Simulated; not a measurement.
# V_C (site 1) (0) in a 108-atom cell of SiC (P6_3mc)

How does the lattice of SiC (P6_3mc) respond to V_C (site 1) at charge 0, and which states lie at the filling edge? The model is a cell of 108 host atoms with 1 C taken out.

Calculated with an electronic-structure code; plane-wave PAW DFT, r2SCAN and PBEsol; relaxation and single points of a defect supercell.

### Step 1. The structure

The cell holds 107 atoms: 54 Si and 53 C. Cell: a = 9.236 Å, b = 9.236 Å, c = 15.108 Å, α = 90.0°, β = 90.0°, γ = 120.0°. It derives from SiC (space group P6_3mc). Nearest the centre at fractional (0.556, 0.444, 0.542): Si88 at 1.89 Å, Si53 at 1.89 Å, Si100 at 1.89 Å, Si51 at 1.89 Å, C47 at 3.08 Å, C94 at 3.08 Å, C106 at 3.08 Å, C11 at 3.08 Å.

Screening for the image-charge correction: ε∞ = (7.09, 7.09, 7.35), ε0 = (10.43, 10.43, 10.95), computed on the host (DFPT, PBEsol, on the r2SCAN cell), and a cell off the functional's own equilibrium shifts the ionic part.

The cell's shortest repeat is 9.2 Å.

The run is spin-polarised, with the moment locked to 2 μB.

### Step 2. Relaxing the atoms, r2SCAN

Random displacements of about 0.05 Å break the site symmetry at the start, so that the relaxation can reach a distorted minimum if there is one. Forces are taken at one point at (¼, ¼, ¼). The moment is locked at 2 μB to get this spin state; other moments, where tried, are runs of their own.

The input, q0_M2.relax/input.yaml:

```yaml
crystal:
  lattice:
    - [3.07866498, 0.0, 0.0]
    - [-1.53933249, 2.66620208, 0.0]
    - [0.0, 0.0, 15.1078644]
  atoms:
    - { symbol: Si, position: [0.33333333, 0.66666667, 0.8329854] }
    - { symbol: Si, position: [0.66666667, 0.33333333, 0.3329854] }
    - { symbol: Si, position: [0.66666667, 0.33333333, 0.66650102] }
    - { symbol: Si, position: [0.33333333, 0.66666667, 0.16650102] }
    - { symbol: Si, position: [0.0, 0.0, 0.49972248] }
    - { symbol: Si, position: [0.0, 0.0, 0.99972248] }
    - { symbol: C, position: [0.0, 0.0, 0.87436694] }
    - { symbol: C, position: [0.0, 0.0, 0.37436694] }
    - { symbol: C, position: [0.33333333, 0.66666667, 0.70799668] }
    - { symbol: C, position: [0.66666667, 0.33333333, 0.20799668] }
    - { symbol: C, position: [0.66666667, 0.33333333, 0.54152848] }
    - { symbol: C, position: [0.33333333, 0.66666667, 0.04152848] }
  supercell: [3, 3, 1]
  defects: [{ vacancy: 58 }]
basis:
  ecutwfc: 500
  xc_grid: 2
hamiltonian:
  xc: r2scan
  pseudopotentials: { kind: paw, paw: { folder: soft_1 } }
kpoints:
  mp_grid: { grid: [1, 1, 1], shift: [0.25, 0.25, 0.25] }
magnetization:
  spin_polarized: true
  initial_magnetization: 2
  spin_locking: { lock_magnetization: hard }
scf:
  occupations: { method: fixed }
  max_iter: 60
output:
  forces: true
  charged_corrections:
    epsilon: [7.09, 7.09, 7.35]
    static_epsilon: [10.43, 10.43, 10.95]
relax:
  f_tol: 0.02
  max_steps: 80
  random_displacement: { amplitude: 0.05, seed: 7304 }
checkpoint:
  write: "../q0_M2.relax.run"
  compress: false
  write_wavefunctions: true
  write_every: 100000
```

Run with:

```console
> dft run input.yaml --threads 4 --pin off --max-ram 15073MiB --backend cpu --events-out ev --progress --plain --runs-dir out
```

Numbers of over 12 decimals in the logs are rounded to 6 here.

The log of the run:

```text
[... repeated set-up lines and file paths are left out, and long positions are rounded to six places ...]
Warning: This run holds its total moment fixed (magnetization.spin_locking.lock_magnetization: hard) and mixes its density by anderson or broyden (scf.mixing.algorithm, typed or taken by auto). [...]
Engine: dft, aarch64-unknown-linux-gnu
Pseudopotentials: kind: paw
Pseudopotential: Si, paw, valence charge 4, recommended cutoff 500 eV (meta_gga), soft_1/Si.paw
Pseudopotential: C, paw, valence charge 4, recommended cutoff 500 eV (meta_gga), soft_1/C.paw
Functional definition: r2SCAN
  parameter k0 = 0.174
  parameter k1 = 0.065
  parameter a1 = 4.9479
  exchange = r2scan_x(k0 = k0, k1 = k1, a1 = a1)
  correlation = r2scan_c
Crystal: 107 atoms, lattice volume = 1116.095 Å³
Basis set: ecut = 500 eV, 28399 PW (Γ), exchange–correlation on 144×144×240 points (8 copies of the dense FFT grid, shifted against one another)
Bands: 322, of which v1, the nominal top of the filled ones, is band 214 counted from 1 (213 counted from 0)
Symmetry: 1 space group operations
k-points: 1
Non-local potential: Si, projectors of the file, l = 0: 2, l = 1: 2, l = 2: 1
Non-local potential: C, projectors of the file, l = 0: 2, l = 1: 2, l = 2: 1
PAW form: soft (Blöchl's): semilocal exchange-correlation on the pseudo side does not see the compensation charge
PAW frozen core: Si, regenerated for the run's functional (the file was generated under x = pbe(κ = 0.804, μ = 0.219515), c = pbe(β = 0.066725))
PAW frozen core: C, regenerated for the run's functional (the file was generated under x = pbe(κ = 0.804, μ = 0.219515), c = pbe(β = 0.066725))
PAW one-centre angular grid: Si, 302 points (default); XC on 160 Gauss nodes
PAW one-centre angular grid: C, 302 points (default); XC on 219 of its mesh's 2255 points in the sphere
Initial density: superposition of atomic densities (chi_scale 0.1, normalization cell)
Starting moments: Σ|m| = 2 μB on 107 of 107 sites
Initial wavefunctions: pseudopotential atomic-orbital guess
Functional: x = r2scan, c = r2scan; τ floored in thin density (d = 2e-4 eV/Å³)
SCF iter   1: F=—  HF=-47947.697761 eV  |F-HF|=—  |Δ(HF+E_count)|=         —  Δρ=7.20e-2 (↑7.10e-2 ↓7.20e-2)  dr2=2.86e2  dr2_τ=7.37e0  dr2_m=8.72e-2  M=2.000 μB ∫|m|=2.002 μB  β_m=1.20  ethr=3.10e-3  ⟨swp⟩=5.0  Hψ=2208  notcnv=0  defer=208
preconditioner: auto → Resta (q_TF=auto, 2.325 Å⁻¹)  ε∞=3.8  [insulator: Δε(μ)=0.192 eV  Ē_g=13.667 eV  n_scr=244 (ndim 8)  ℏωp=23.0 eV  f_vac=0.000  ε∞_Penn≈3.8]
spin=Collinear: Resta preconditioning applied to the charge; magnetization (m = ρ↑ − ρ↓) channel mixes plain (no charge-response kernel on spin).
SCF iter   2: F=—  HF=-47891.748159 eV  |F-HF|=—  |Δ(HF+E_count)|=    5.59e1  Δρ=4.14e-2 (↑4.14e-2 ↓4.13e-2)  dr2=9.20e1  dr2_τ=3.87e-1  dr2_m=6.75e-3  M=2.000 μB ∫|m|=2.125 μB  β_m=1.20  ethr=3.10e-3  ⟨swp⟩=3.0  Hψ=1106  notcnv=0  defer=210  κ⁻¹=1.0e0(r=1)
SCF iter   3: F=—  HF=-47874.674364 eV  |F-HF|=—  |Δ(HF+E_count)|=    1.71e1  Δρ=1.57e-2 (↑1.57e-2 ↓1.57e-2)  dr2=7.70e0  dr2_τ=3.42e-2  dr2_m=1.87e-3  M=2.000 μB ∫|m|=2.259 μB  β_m=1.20  ethr=3.10e-3  ⟨swp⟩=3.0  Hψ=997  notcnv=0  defer=210  κ⁻¹=6.1e-2(r=2)
SCF iter   4: F=—  HF=-47875.439516 eV  |F-HF|=—  |Δ(HF+E_count)|=   7.65e-1  Δρ=1.03e-2 (↑1.03e-2 ↓1.03e-2)  dr2=2.74e0  dr2_τ=1.45e-2  dr2_m=1.60e-4  M=2.000 μB ∫|m|=2.236 μB  β_m=1.20  ethr=1.80e-3  ⟨swp⟩=3.0  Hψ=987  notcnv=0  defer=212  κ⁻¹=3.5e-3(r=3)
SCF iter   5: F=—  HF=-47875.906816 eV  |F-HF|=—  |Δ(HF+E_count)|=   4.67e-1  Δρ=1.17e-3 (↑1.17e-3 ↓1.12e-3)  dr2=4.58e-2  dr2_τ=7.31e-4  dr2_m=3.57e-4  M=2.000 μB ∫|m|=2.185 μB  β_m=1.20  ethr=6.41e-4  ⟨swp⟩=3.0  Hψ=876  notcnv=0  defer=210  κ⁻¹=7.9e-5(r=4)
SCF iter   6: F=—  HF=-47875.911610 eV  |F-HF|=—  |Δ(HF+E_count)|=   4.79e-3  Δρ=6.85e-4 (↑6.55e-4 ↓6.85e-4)  dr2=1.54e-2  dr2_τ=8.90e-5  dr2_m=4.32e-5  M=2.000 μB ∫|m|=2.190 μB  β_m=1.20  ethr=1.07e-5  ⟨swp⟩=3.0  Hψ=880  notcnv=0  defer=212  κ⁻¹=4.0e-5(r=5)
SCF iter   7: F=—  HF=-47875.914325 eV  |F-HF|=—  |Δ(HF+E_count)|=   2.72e-3  Δρ=3.10e-4 (↑3.10e-4 ↓3.06e-4)  dr2=2.38e-3  dr2_τ=1.41e-5  dr2_m=2.30e-5  M=2.000 μB ∫|m|=2.193 μB  β_m=1.20  ethr=3.59e-6  ⟨swp⟩=3.0  Hψ=771  notcnv=0  defer=212  κ⁻¹=5.5e-6(r=6)
SCF iter   8: F=—  HF=-47875.914760 eV  |F-HF|=—  |Δ(HF+E_count)|=   4.35e-4  Δρ=1.54e-4 (↑1.45e-4 ↓1.54e-4)  dr2=6.80e-4  dr2_τ=3.67e-6  dr2_m=4.27e-6  M=2.000 μB ∫|m|=2.188 μB  β_m=1.20  ethr=5.57e-7  ⟨swp⟩=2.0  Hψ=868  notcnv=0  defer=212  κ⁻¹=2.5e-6(r=7)
SCF iter   9: F=—  HF=-47875.915072 eV  |F-HF|=—  |Δ(HF+E_count)|=   3.12e-4  Δρ=3.42e-5 (↑3.32e-5 ↓3.42e-5)  dr2=4.02e-5  dr2_τ=2.16e-7  dr2_m=2.20e-6  M=2.000 μB ∫|m|=2.187 μB  β_m=1.20  ethr=1.59e-7  ⟨swp⟩=2.0  Hψ=865  notcnv=0  defer=212  κ⁻¹=2.7e-7(r=8)
SCF iter  10: F=—  HF=-47875.915091 eV  |F-HF|=—  |Δ(HF+E_count)|=   1.94e-5  Δρ=1.97e-5 (↑1.97e-5 ↓1.78e-5)  dr2=1.45e-5  dr2_τ=5.81e-8  dr2_m=3.63e-7  M=2.000 μB ∫|m|=2.188 μB  β_m=1.20  ethr=2.34e-9  ⟨swp⟩=4.5  Hψ=1832  notcnv=0  κ⁻¹=1.2e-7(r=8)
SCF iter  11: F=—  HF=-47875.915090 eV  |F-HF|=—  |Δ(HF+E_count)|=   1.49e-6  Δρ=1.09e-5 (↑1.09e-5 ↓9.93e-6)  dr2=4.98e-6  dr2_τ=1.62e-8  dr2_m=5.73e-8  M=2.000 μB ∫|m|=2.188 μB  β_m=1.20  ethr=2.34e-9  ⟨swp⟩=4.5  Hψ=1831  notcnv=0  κ⁻¹=4.2e-7(r=8)
SCF iter  12: F=-47875.915090 eV  HF=-47875.915090 eV  |F-HF|=2.33e-7  |Δ(HF+E_count)|=   3.83e-7  Δρ=5.43e-6 (↑4.52e-6 ↓5.43e-6)  dr2=8.38e-7  dr2_τ=4.20e-9  dr2_m=3.58e-8  M=2.000 μB ∫|m|=2.188 μB  ethr=1.16e-9  ⟨swp⟩=4.0  Hψ=1649  notcnv=0
SCF 1 converged in 12 iterations: F = -47875.915090 eV  dr2 = 8.38e-7
  greatest PAW one-centre occupation: 0.674 electrons in one spin orbital (limit 2), on the C atom at site 90 (counted from 0), in its partial waves of l = 0
relax step   1: F+E_penalty+E_count = -47875.91508980 eV  Δ(F+E_penalty+E_count) = +0.000e0 eV  max|allowed force component| = 2.189e0 eV/Å  Δτ_max = 0.0000 Å  (12 SCF iters, dr2 threshold 1.00e-5 eV, accepted)
[... the SCF cycles and remarks between the steps are left out from here to the last step ...]
relax step   2: F+E_penalty+E_count = -47878.59938286 eV  Δ(F+E_penalty+E_count) = -2.684e0 eV  max|allowed force component| = 1.273e0 eV/Å  Δτ_max = 0.0982 Å  (8 SCF iters, dr2 threshold 1.00e-4 eV, accepted)
relax step   3: F+E_penalty+E_count = -47879.33332679 eV  Δ(F+E_penalty+E_count) = -7.339e-1 eV  max|allowed force component| = 2.393e-1 eV/Å  Δτ_max = 0.0376 Å  (7 SCF iters, dr2 threshold 1.00e-4 eV, accepted)
relax step   4: F+E_penalty+E_count = -47879.25460091 eV  Δ(F+E_penalty+E_count) = +7.873e-2 eV  max|allowed force component| = 8.077e-1 eV/Å  Δτ_max = 0.1192 Å  (10 SCF iters, dr2 threshold 3.58e-6 eV, rejected (line search))
relax step   5: F+E_penalty+E_count = -47879.37113853 eV  Δ(F+E_penalty+E_count) = -3.781e-2 eV  max|allowed force component| = 3.482e-2 eV/Å  Δτ_max = 0.0211 Å  (12 SCF iters, accepted)
relax step   6: F+E_penalty+E_count = -47879.37193708 eV  Δ(F+E_penalty+E_count) = -7.986e-4 eV  max|allowed force component| = 2.157e-2 eV/Å  Δτ_max = 0.0039 Å  (8 SCF iters, accepted)
SCF iter   1: F=—  HF=-47879.372512 eV  |F-HF|=—  |Δ(HF+E_count)|=         —  Δρ=5.53e-5 (↑5.53e-5 ↓4.42e-5)  dr2=9.17e-5  dr2_τ=1.63e-5  dr2_m=4.74e-6  M=2.000 μB ∫|m|=2.195 μB  β_m=1.20  ethr=3.89e-7  ⟨swp⟩=5.0  Hψ=1219  notcnv=0  defer=212
SCF iter   2: F=—  HF=-47879.372105 eV  |F-HF|=—  |Δ(HF+E_count)|=   4.07e-4  Δρ=3.97e-5 (↑3.97e-5 ↓3.29e-5)  dr2=5.40e-5  dr2_τ=7.21e-8  dr2_m=7.40e-7  M=2.000 μB ∫|m|=2.195 μB  β_m=1.20  ethr=2.14e-8  ⟨swp⟩=2.0  Hψ=1019  notcnv=0  defer=203  κ⁻¹=1.0e0(r=1)
SCF iter   3: F=—  HF=-47879.372101 eV  |F-HF|=—  |Δ(HF+E_count)|=   4.20e-6  Δρ=2.03e-5 (↑2.01e-5 ↓2.03e-5)  dr2=1.60e-5  dr2_τ=2.80e-8  dr2_m=2.79e-8  M=2.000 μB ∫|m|=2.195 μB  β_m=1.20  ethr=1.26e-8  ⟨swp⟩=2.5  Hψ=812  notcnv=0  defer=203  κ⁻¹=2.7e-1(r=2)
SCF iter   4: F=—  HF=-47879.372100 eV  |F-HF|=—  |Δ(HF+E_count)|=   7.01e-7  Δρ=1.03e-5 (↑6.07e-6 ↓1.03e-5)  dr2=2.29e-6  dr2_τ=5.95e-9  dr2_m=1.32e-7  M=2.000 μB ∫|m|=2.195 μB  β_m=1.20  ethr=3.75e-9  ⟨swp⟩=2.0  Hψ=764  notcnv=0  defer=203  κ⁻¹=2.3e-2(r=3)
SCF iter   5: F=—  HF=-47879.372102 eV  |F-HF|=—  |Δ(HF+E_count)|=   2.26e-6  Δρ=3.22e-6 (↑3.03e-6 ↓3.22e-6)  dr2=4.84e-7  dr2_τ=1.28e-9  dr2_m=5.89e-9  M=2.000 μB ∫|m|=2.195 μB  β_m=1.20  ethr=5.36e-10  ⟨swp⟩=3.0  Hψ=1037  notcnv=0  defer=203  κ⁻¹=3.1e-3(r=4)
SCF iter   6: F=—  HF=-47879.372102 eV  |F-HF|=—  |Δ(HF+E_count)|=   8.86e-8  Δρ=1.46e-6 (↑1.45e-6 ↓1.46e-6)  dr2=8.77e-8  dr2_τ=2.39e-10  dr2_m=2.33e-9  M=2.000 μB ∫|m|=2.195 μB  β_m=1.20  ethr=2.34e-11  ⟨swp⟩=3.0  Hψ=1995  notcnv=0  κ⁻¹=1.5e-3(r=5)
SCF iter   7: F=-47879.372102 eV  HF=-47879.372102 eV  |F-HF|=6.21e-9  |Δ(HF+E_count)|=   2.67e-8  Δρ=7.38e-7 (↑7.38e-7 ↓6.75e-7)  dr2=1.52e-8  dr2_τ=6.28e-11  dr2_m=5.42e-10  M=2.000 μB ∫|m|=2.195 μB  ethr=2.05e-11  ⟨swp⟩=4.0  Hψ=1407  notcnv=0
SCF 7 converged in 7 iterations: F = -47879.372102 eV  dr2 = 1.52e-8
relax step   7: F+E_penalty+E_count = -47879.37210221 eV  Δ(F+E_penalty+E_count) = -1.651e-4 eV  max|allowed force component| = 1.053e-2 eV/Å  Δτ_max = 0.0032 Å  (7 SCF iters, accepted)
NSCF: frozen V_eff on 1 k-points
the band table was solved once a step of the walk had ended and its energy, with any forces and stress, was formed, with the checks that follow a solve (3486 applications of the Hamiltonian). They found nothing against the state; [...]
iter 1 solved again at ethr=3.54e-12 eV; its pass at ethr=3.10e-3 eV (dr2=1.52e-8 eV) is discarded
SCF iter   1: F=—  HF=-47879.372102 eV  |F-HF|=—  |Δ(HF+E_count)|=         —  Δρ=7.38e-7 (↑7.38e-7 ↓6.75e-7)  dr2=1.51e-8  dr2_τ=6.27e-11  dr2_m=5.40e-10  M=2.000 μB ∫|m|=2.195 μB  β_m=1.20  ethr=3.54e-12  ⟨swp⟩=1.0  Hψ=1792  notcnv=0
SCF iter   2: F=-47879.372102 eV  HF=-47879.372102 eV  |F-HF|=3.03e-9  |Δ(HF+E_count)|=   6.35e-9  Δρ=5.23e-7 (↑5.23e-7 ↓4.95e-7)  dr2=8.60e-9  dr2_τ=3.13e-11  dr2_m=7.10e-11  M=2.000 μB ∫|m|=2.195 μB  ethr=3.54e-12  ⟨swp⟩=3.0  Hψ=1398  notcnv=0
SCF 8 converged in 2 iterations: F = -47879.372102 eV  dr2 = 8.60e-9
NSCF: frozen V_eff on 1 k-points
the band table was solved once a step of the walk had ended and its energy, with any forces and stress, was formed, with the checks that follow a solve (2087 applications of the Hamiltonian). They found nothing against the state; [...]
SCF converged after 2 iterations
Stability not checked: this state was not tested for a lower state beside it, because the mixer in use, unlike msr1, does not test its closes by its own steps (another_mixer; see scf.mixing.algorithm and scf.lower_state_search)
Magnetization: 2.0000 μB (215.0000 up, 213.0000 down)
Absolute magnetization: 2.2007 μB (∫|ρ↑−ρ↓|, with the PAW one-centre terms)
Spin contamination: 0.0163 ħ² per cell (⟨S²⟩ above its minimum at these occupations)
Per-site moments (μB) at R_I (Å): [(9.48772036093964e-6, 0.776091), (0.000870779, 0.775100), (0.000967171, 0.774574), [... 104 left out ...]
Free energy (F): -47879.372102 eV
Harris-Foulkes:  -47879.372102 eV  (|F-HF|=3.03e-9)
Internal energy: -47879.372102 eV  (E = F + TS)
E sigma→0 (E₀):  -47879.372102 eV
Fermi energy:    10.748100 (↑ 10.748100, ↓ 8.977742) eV
--- Per-component energies (eV) ---
  E_band       = 1333.374525
  E_kinetic    = 7109.659318
  E_local      = -5183.940096  (includes V_loc(G=0)·N_el)
  E_nonlocal   = 2356.004362
  E_hartree    = 1773.373204
  E_xc         = -5426.464816
  E_vxc        = -6291.750753  (∫ρ·V_xc dr)
  E_paw        = -33371.774948  (= ΣΔE_a)
  E_vpaw       = -495.858418  (= ΣTr[D̂ρ^β])
  E_aug_tail   = 0.000800  (compensation charges beyond the density's cutoff)
  E_vtau       = 292.512831  (kinetic-family band-sum trace: ∫τ·v_τ [+ j·A + Jᵃ·Aᵃ] dr)
  E_ewald      = -15130.789523
  E_core_change = -5.440403  (= ΣΔE_core)
  E_smearing   = -0.000000  (= −TS)
  E_closure    = 0.000000  (closes the sum)
  Σ components = -47879.372102   (vs F -47879.372102, Δ=0.00e0)
--- Forces (eV/Å), atoms counted from 1 ---
  atom   1  Si    -0.00057554    -0.00194500     0.00044591
  atom   2  Si    -0.00219673    -0.00247791     0.00002404
  [... 8 atoms left out ...]
  atom  11  C      0.00442569     0.00200352    -0.00333340
  [... 11 atoms left out ...]
  atom  23  C      0.00039908    -0.00372703    -0.00349179
  [... 23 atoms left out ...]
  atom  47  C      0.00140662     0.00187583    -0.00461573
  [... 3 atoms left out ...]
  atom  51  Si    -0.00490627    -0.00058753    -0.00881741
  [... 1 atom left out ...]
  atom  53  Si    -0.00347375     0.00379366     0.00846454
  [... 16 atoms left out ...]
  atom  70  C      0.00299013     0.00186827    -0.00443683
  [... 17 atoms left out ...]
  atom  88  Si     0.01056860    -0.01052174     0.00259947
  [... 5 atoms left out ...]
  atom  94  C     -0.00370329    -0.00077143    -0.00395438
  [... 5 atoms left out ...]
  atom 100  Si    -0.00919396     0.00943079     0.00500341
  [... 5 atoms left out ...]
  atom 106  C      0.00030980    -0.00500476    -0.00142223
  [... 1 atom left out ...]
  max |Σ_I F_I| component: 5.42e-2 eV/Å
--- Band table (eV) ---
  k-point 0 ↑: bands = ["-6.4886", "-6.2139", "-6.0189", "-5.9763", [... 314 left out ...] "17.9846", "17.9983", "18.0556", "18.0827"]
  k-point 0 ↓: bands = ["-6.4746", "-6.1965", "-6.0079", "-5.9595", [... 314 left out ...] "18.0139", "18.0347", "18.0751", "18.1130"]
--- Relaxed structure (7 steps of the walk, 6 accepted, 0 SCFs on fresh bases) ---
  F+E_penalty+E_count = -47879.37210221 eV   max|allowed force component| = 1.053e-2 eV/Å
  atoms:
    - { symbol: Si, position: [0.111097, 0.221743, 0.832663] }
    - { symbol: Si, position: [0.222762, 0.110286, 0.333446] }
    [... 8 atoms left out ...]
    - { symbol: C, position: [0.219581, 0.106370, 0.541727] }
    [... 11 atoms left out ...]
    - { symbol: C, position: [0.223739, 0.443425, 0.541876] }
    [... 23 atoms left out ...]
    - { symbol: C, position: [0.555417, 0.112521, 0.540757] }
    [... 3 atoms left out ...]
    - { symbol: Si, position: [0.550363, 0.450609, 0.663249] }
    [... 1 atom left out ...]
    - { symbol: Si, position: [0.335452, 0.327759, 0.503201] }
    [... 16 atoms left out ...]
    - { symbol: C, position: [0.556180, 0.775413, 0.541905] }
    [... 17 atoms left out ...]
    - { symbol: Si, position: [0.665005, 0.335803, 0.495021] }
    [... 5 atoms left out ...]
    - { symbol: C, position: [0.887731, 0.444402, 0.540866] }
    [... 5 atoms left out ...]
    - { symbol: Si, position: [0.671336, 0.662254, 0.503770] }
    [... 5 atoms left out ...]
    - { symbol: C, position: [0.893080, 0.779682, 0.541796] }
    [... 1 atom left out ...]
```

It took 8 min on 4 threads of Arm Neoverse V2, shared host; peak memory 5.2 GiB.

The steps of the relaxation:

```tsv
step	energy less that of the first step (eV)	largest force component (eV/Å)
1	0.0000	2.1886
2	-2.6843	1.2726
3	-3.4182	0.2393
4	-3.3395	0.8077
5	-3.4560	0.0348
6	-3.4568	0.0216
7	-3.4570	0.0105
```

Relaxation step 4 was tried and not accepted.

The atoms that moved most (Å, from the sites as typed, ahead of the random displacement, the mean shift of all atoms taken out):

```tsv
atom	dx	dy	dz	length
Si51	-0.080	0.053	-0.046	0.106
Si100	0.060	-0.031	0.064	0.093
Si53	0.042	-0.041	0.056	0.081
Si88	-0.030	0.024	-0.068	0.078
C57	-0.043	0.025	0.024	0.056
C91	0.017	-0.010	-0.044	0.048
C45	-0.013	0.026	-0.033	0.043
C103	0.006	-0.021	0.034	0.040
```

The largest force component ends at 0.0105 eV/Å, within the tolerance of 0.02 eV/Å. The energy fell by 3.46 eV, counted from the randomly displaced start.

The atoms nearest to the centre after the run:

```tsv
atom	distance (Å)
Si100	1.834
Si51	1.841
Si53	1.854
Si88	1.881
C45	3.038
C92	3.043
C103	3.049
C70	3.054
C56	3.057
C23	3.060
C47	3.065
C94	3.068
C106	3.107
C11	3.113
```

(Part 1 of 2 ends here.)

[Logs are printed without paths, hosts, clocks, repeated set-up lines and the standing remarks that a program may print on its own settings, such as how far it seeks lower states.]

[Hosts, paths, dates, database ids (printed as entryN), source tags and the programs' standing remarks are cut or masked in the printed files.]

[A defect's name tells the site on which it was built; relaxed atoms can leave that site.]

[For some hosts the program warned that the k-mesh of the response run may be too coarse for force constants and the static dielectric constant; such warnings are not shown here.]
